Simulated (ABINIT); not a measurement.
**AlN (P6_3/mmc): G0W0 in ABINIT against the plane-wave cutoff**

Aim: move the plane-wave cutoff of a G0W0 run on AlN (P6_3/mmc) over a wide range.

Main program and level: ABINIT 10.8.3; LDA and many-body steps on it, plane waves.

Most raw output is cut from this account.

## Step 1: The starting structure

It takes space group P6_3/mmc (No. 194, hexagonal). The conventional cell has a = 3.312 Å, b = 3.312 Å, c = 4.188 Å, α = 90.00°, β = 90.00°, γ = 120.00°. Nearest to Al lie 5 N at 1.91 to 2.09 Å. Nearest to N lie 5 Al at 1.91 to 2.09 Å. Farther neighbours and most contacts between anions are not listed.

The cell and positions are those that the Materials Project relaxed with its own functionals (PBE, PBE+U or r2SCAN), kept fixed. This is not the form that AlN usually takes at ambient conditions.

## Step 2: Empty states on the mesh, 3×3×2 mesh, 80 bands

This step: ABINIT 10.8.3; DFT, LDA, plane waves, norm-conserving pseudopotentials.

The sums over transitions need many empty states on a uniform mesh; this step solves for them.

run.abi

```
acell 3*1.0 Angstrom
rprim 
  3.312115741816 -0.000000000004 0.000000000000
  -1.656057870905 2.868376372688 0.000000000000
  0.000000000000 0.000000000000 4.187563000000
ntypat 2
znucl 13 7
natom 4
typat 1 1 2 2
xred 
  0.333333333333 0.666666666667 0.750000000000
  0.666666666667 0.333333333333 0.250000000000
  0.333333333333 0.666666666667 0.250000000000
  0.666666666667 0.333333333333 0.750000000000
pp_dirpath "pseudos"
pseudos "Al.upf, N.upf"
ecut 36
ngkpt 3 3 2
nshiftk 1
shiftk 0 0 0
kptopt 1
chksymbreak 0
irdden 1
istwfk *1
nband 80
prtvol 0
optdriver 6
gwr_task "HDIAGO"
paral_kgb 0
occopt 1
indata_prefix "in"
outdata_prefix "out"
tmpdata_prefix "tmp"
```

The run is started by

```
OMP_NUM_THREADS=1 mpirun -n 4 abinit run.abi > log
```

It took 27 s on 4 MPI ranks of Arm Neoverse V2, shared host; peak memory 1.9 GiB.

This step gave:

| Property | Result |
| --- | --- |
| gap | 3.298 eV |
| k of the valence top | 0, 0, 0 |
| k of the conduction bottom | 0, 0, 0 |
| least direct gap | 3.298 eV |
| k points computed | 6 |
| lowest point of the top converged band, above the valence top | 62.0673 eV |

On this mesh the gap is 3.298 eV.

The density comes from a self-consistent run that is not shown.

## Step 3: Empty states on the mesh, 3×3×2 mesh, 28 bands

run.abi, as its differences from that of step 2:

```diff
@@ -16,3 +16,3 @@
 pseudos "Al.upf, N.upf"
-ecut 36
+ecut 22
 ngkpt 3 3 2
@@ -22,10 +22,10 @@
 chksymbreak 0
+iscf -2
 irdden 1
 istwfk *1
-nband 80
+nband 28
+nbdbuf 4
+tolwfr 1e-09
+nstep 60
 prtvol 0
-optdriver 6
-gwr_task "HDIAGO"
-paral_kgb 0
-occopt 1
 indata_prefix "in"
```

The job ended after 2.8 s (4 MPI ranks; peak memory 0.07 GiB; 11 s of CPU time).

Numbers from this step:

```yaml
gap: 3.227 eV
k_of_the_valence_top: 0, 0, 0
k_of_the_conduction_bottom: 0, 0, 0
least_direct_gap: 3.227 eV
k_points_computed: 6
lowest_point_of_the_top_converged_band_above_the_valence_top: 21.98 eV
```

On this mesh the gap is 3.227 eV.

## Step 4: Empty states on the mesh, 3×3×2 mesh, 28 bands

run.abi, as its differences from that of step 3:

```diff
@@ -16,3 +16,3 @@
 pseudos "Al.upf, N.upf"
-ecut 22
+ecut 29
 ngkpt 3 3 2
```

The job ended after 2.9 s (4 MPI ranks; peak memory 0.07 GiB).

Numbers from this step:

```
gap                                                           : 3.295 eV
k of the valence top                                          : 0, 0, 0
k of the conduction bottom                                    : 0, 0, 0
least direct gap                                              : 3.295 eV
k points computed                                             : 6
lowest point of the top converged band, above the valence top : 22.01 eV
```

On this mesh the gap is 3.295 eV.

## Step 5: Empty states on the mesh, 3×3×2 mesh, 28 bands

run.abi, as its differences from that of step 4:

```diff
@@ -16,3 +16,3 @@
 pseudos "Al.upf, N.upf"
-ecut 29
+ecut 45
 ngkpt 3 3 2
```

It took 4.8 s on 4 MPI ranks; peak memory 0.26 GiB.

Numbers from this step:

| Quantity | Value |
| --- | --- |
| gap | 3.299 eV |
| k of the valence top | 0, 0, 0 |
| k of the conduction bottom | 0, 0, 0 |
| least direct gap | 3.299 eV |
| k points computed | 6 |
| lowest point of the top converged band, above the valence top | 22.00 eV |

On this mesh the gap is 3.299 eV.

## Step 6: Screening, 3×3×2 mesh, 24 bands, screening to 106.1 eV

The RPA dielectric matrix is built and inverted for each q.

This step: RPA screening on LDA, plane waves, norm-conserving pseudopotentials.

run.abi, as its differences from that of step 5:

```diff
@@ -16,3 +16,3 @@
 pseudos "Al.upf, N.upf"
-ecut 45
+ecut 22
 ngkpt 3 3 2
@@ -22,10 +22,11 @@
 chksymbreak 0
-iscf -2
-irdden 1
 istwfk *1
-nband 28
-nbdbuf 4
-tolwfr 1e-09
-nstep 60
-prtvol 0
+occopt 1
+irdwfk 1
+optdriver 3
+nband 24
+ecuteps 3.9
+inclvkb 2
+awtr 1
+symchi 1
 indata_prefix "in"
```

Elapsed: 2 s, on 4 MPI ranks; peak memory 0.08 GiB; 7.6 s of CPU time.

Numbers from this step:

```
ε∞ with local fields, on this mesh, along the program's q direction : 4.894
the same without local fields                                       : 5.313
plasma frequency                                                    : 23.55 eV
plane waves in the screening matrix                                 : 97
```

Local fields lower ε∞ by 8 %. On a Γ-centred mesh this coarse the value itself is usually too large, while a short band sum pulls it down.

## Step 7: 22 Ha

This step: G0W0 on LDA, plane waves, norm-conserving pseudopotentials.

run.abi, as its differences from that of step 6:

```diff
@@ -25,8 +25,15 @@
 irdwfk 1
-optdriver 3
+optdriver 4
 nband 24
+gwcalctyp 0
+ecutsigx 22
+symsigma 1
+nkptgw 1
+kptgw 
+  0.0000000000 0.0000000000 0.0000000000
+bdgw 
+  6 10
 ecuteps 3.9
-inclvkb 2
-awtr 1
-symchi 1
+irdscr 1
+ppmodel 1
 indata_prefix "in"
```

Wall time 1.8 s (4 MPI ranks); peak memory 0.08 GiB.

This step gave:

| Quantity | Value |
| --- | --- |
| G0W0 gap on the points computed | 4.405 eV |
| starting gap on the mesh | 3.227 eV |
| k of the valence top | 0, 0, 0 |
| k of the conduction bottom | 0, 0, 0 |
| Z at the valence top | 0.8 |
| Z at the conduction bottom | 0.825 |
| least direct G0W0 gap on the computed points | 4.405 eV |

## Step 8: Screening, 3×3×2 mesh, 24 bands, screening to 106.1 eV

This step: RPA screening on LDA, plane waves, norm-conserving pseudopotentials.

run.abi, as its differences from that of step 7:

```diff
@@ -16,3 +16,3 @@
 pseudos "Al.upf, N.upf"
-ecut 22
+ecut 29
 ngkpt 3 3 2
@@ -25,15 +25,8 @@
 irdwfk 1
-optdriver 4
+optdriver 3
 nband 24
-gwcalctyp 0
-ecutsigx 22
-symsigma 1
-nkptgw 1
-kptgw 
-  0.0000000000 0.0000000000 0.0000000000
-bdgw 
-  6 10
 ecuteps 3.9
-irdscr 1
-ppmodel 1
+inclvkb 2
+awtr 1
+symchi 1
 indata_prefix "in"
```

Wall time 2.3 s (4 MPI ranks); peak memory 0.1 GiB; 8.7 s of CPU time.

This step gave:

```yaml
eps_infinity_with_local_fields_on_this_mesh_along_the_program_s_q_direction: 4.829
the_same_without_local_fields: 5.24
plasma_frequency: 23.55 eV
plane_waves_in_the_screening_matrix: 97
```

## Step 9: 29 Ha

The self-energy is evaluated for the states that the input lists, and the levels follow from it, in one-shot runs by the linearised quasiparticle equation.

This step: G0W0 on LDA, plane waves, norm-conserving pseudopotentials.

run.abi, as its differences from that of step 8:

```diff
@@ -25,8 +25,15 @@
 irdwfk 1
-optdriver 3
+optdriver 4
 nband 24
+gwcalctyp 0
+ecutsigx 29
+symsigma 1
+nkptgw 1
+kptgw 
+  0.0000000000 0.0000000000 0.0000000000
+bdgw 
+  6 10
 ecuteps 3.9
-inclvkb 2
-awtr 1
-symchi 1
+irdscr 1
+ppmodel 1
 indata_prefix "in"
```

It took 1.8 s on 4 MPI ranks; peak memory 0.09 GiB; 7 s of CPU time.

This step gave:

```
G0W0 gap on the points computed              : 4.484 eV
starting gap on the mesh                     : 3.295 eV
k of the valence top                         : 0, 0, 0
k of the conduction bottom                   : 0, 0, 0
Z at the valence top                         : 0.799
Z at the conduction bottom                   : 0.825
least direct G0W0 gap on the computed points : 4.484 eV
```

The gap on the mesh goes from 3.29 eV to 4.48 eV, a correction of +1.19 eV.

## Step 10: Screening, 3×3×2 mesh, 24 bands, screening to 106.1 eV

This step: RPA screening on LDA, plane waves, norm-conserving pseudopotentials.

run.abi, as its differences from that of step 9:

```diff
@@ -16,3 +16,3 @@
 pseudos "Al.upf, N.upf"
-ecut 29
+ecut 36
 ngkpt 3 3 2
@@ -25,15 +25,8 @@
 irdwfk 1
-optdriver 4
+optdriver 3
 nband 24
-gwcalctyp 0
-ecutsigx 29
-symsigma 1
-nkptgw 1
-kptgw 
-  0.0000000000 0.0000000000 0.0000000000
-bdgw 
-  6 10
 ecuteps 3.9
-irdscr 1
-ppmodel 1
+inclvkb 2
+awtr 1
+symchi 1
 indata_prefix "in"
```

The job ended after 2.4 s (4 MPI ranks; peak memory 0.1 GiB).

This step gave:

| Quantity | Value |
| --- | --- |
| ε∞ with local fields, on this mesh, along the program's q direction | 4.821 |
| the same without local fields | 5.232 |
| plasma frequency | 23.55 eV |
| plane waves in the screening matrix | 97 |

## Step 11: 36 Ha

This step: G0W0 on LDA, plane waves, norm-conserving pseudopotentials.

run.abi, as its differences from that of step 10:

```diff
@@ -25,8 +25,15 @@
 irdwfk 1
-optdriver 3
+optdriver 4
 nband 24
+gwcalctyp 0
+ecutsigx 36
+symsigma 1
+nkptgw 1
+kptgw 
+  0.0000000000 0.0000000000 0.0000000000
+bdgw 
+  6 10
 ecuteps 3.9
-inclvkb 2
-awtr 1
-symchi 1
+irdscr 1
+ppmodel 1
 indata_prefix "in"
```

Wall time 2 s (4 MPI ranks); peak memory 0.11 GiB; 7.6 s of CPU time.

Numbers from this step:

| Property | Result |
| --- | --- |
| G0W0 gap on the points computed | 4.492 eV |
| starting gap on the mesh | 3.298 eV |
| k of the valence top | 0, 0, 0 |
| k of the conduction bottom | 0, 0, 0 |
| least direct G0W0 gap on the computed points | 4.492 eV |

Against the run before, the gap moves by +0.008 eV.

## Step 12: Screening, 3×3×2 mesh, 24 bands, screening to 106.1 eV

This step: RPA screening on LDA, plane waves, norm-conserving pseudopotentials.

run.abi, as its differences from that of step 11:

```diff
@@ -16,3 +16,3 @@
 pseudos "Al.upf, N.upf"
-ecut 36
+ecut 45
 ngkpt 3 3 2
@@ -25,15 +25,8 @@
 irdwfk 1
-optdriver 4
+optdriver 3
 nband 24
-gwcalctyp 0
-ecutsigx 36
-symsigma 1
-nkptgw 1
-kptgw 
-  0.0000000000 0.0000000000 0.0000000000
-bdgw 
-  6 10
 ecuteps 3.9
-irdscr 1
-ppmodel 1
+inclvkb 2
+awtr 1
+symchi 1
 indata_prefix "in"
```

Wall time 2.5 s (4 MPI ranks); peak memory 0.12 GiB.

Numbers from this step:

```
ε∞ with local fields, on this mesh, along the program's q direction : 4.821
the same without local fields                                       : 5.231
plasma frequency                                                    : 23.55 eV
plane waves in the screening matrix                                 : 97
```

## Step 13: 45 Ha

This step: G0W0 on LDA, plane waves, norm-conserving pseudopotentials.

run.abi, as its differences from that of step 12:

```diff
@@ -25,8 +25,15 @@
 irdwfk 1
-optdriver 3
+optdriver 4
 nband 24
+gwcalctyp 0
+ecutsigx 45
+symsigma 1
+nkptgw 1
+kptgw 
+  0.0000000000 0.0000000000 0.0000000000
+bdgw 
+  6 10
 ecuteps 3.9
-inclvkb 2
-awtr 1
-symchi 1
+irdscr 1
+ppmodel 1
 indata_prefix "in"
```

It took 2 s on 4 MPI ranks; peak memory 0.11 GiB; 7.7 s of CPU time.

This step gave:

- G0W0 gap on the points computed: 4.493 eV
- starting gap on the mesh: 3.299 eV
- k of the valence top: 0, 0, 0
- k of the conduction bottom: 0, 0, 0
- least direct G0W0 gap on the computed points: 4.493 eV

Against the run before, the gap moves by +0.001 eV.

## Step 14: Side by side

Times are wall times on 4 MPI ranks of Arm Neoverse V2, shared host, good to a factor of about two. A run's time includes the screening step that it read.

```
  run   mesh  bands  screening cutoff (eV)  DFT gap (eV)  gap on the mesh (eV)  direct (eV)  ε∞ used   time
22 Ha  3×3×2     24                  106.1         3.227                 4.405        4.405     4.89  3.8 s
29 Ha  3×3×2     24                  106.1         3.295                 4.484        4.484     4.83  4.1 s
36 Ha  3×3×2     24                  106.1         3.298                 4.492        4.492     4.82  4.4 s
45 Ha  3×3×2     24                  106.1         3.299                 4.493        4.493     4.82  4.5 s
```

## Step 15: What came out

```yaml
22_ha: 4.405 eV
29_ha: 4.484 eV
36_ha: 4.492 eV
45_ha: 4.493 eV
known_limits: not at the basis limit; coarse k mesh
```

The setting moved: plane-wave cutoff. From 22 Ha to 45 Ha the gap moves by +0.09 eV. It holds to 0.03 eV from 29 Ha on. Bands and screening cutoff are coupled, so a series along one setting does not show full convergence. Bands and cutoff are finite, so the gap is not at the basis limit. The miss can reach some tenths of an eV and take either sign; the mesh is an error of its own. In the G0W0 runs levels were corrected at 1 k point alone, so a gap called «on the mesh» is the least over those, and an edge elsewhere would be missed. The 3×3×2 mesh is coarse for this cell, which bears on the long-range parts of exchange and screening.

[Paths, hosts, dates, memory and timing lines, banners, echoed tables and standing remarks are left out of the program output.]

[Logs are printed without paths, hosts, clocks, repeated set-up lines and the standing remarks that a program may print on its own settings, such as how far it seeks lower states.]

[Runs of the session that timed out or met a known fault of the program may be left out.]

[Hosts, paths, dates, database ids (printed as entryN), source tags and the programs' standing remarks are cut or masked in the printed files.]

[G0W0 gaps are taken among the corrected bands and points alone; a level outside them can change the order at an edge.]

[Where the unnamed code stands beside ABINIT at settings called matched, ABINIT's density can come from a denser mesh and the files from another edition; pairs whose starting gaps differed by over 0.03 eV were left out, so agreement reads better than it is.]
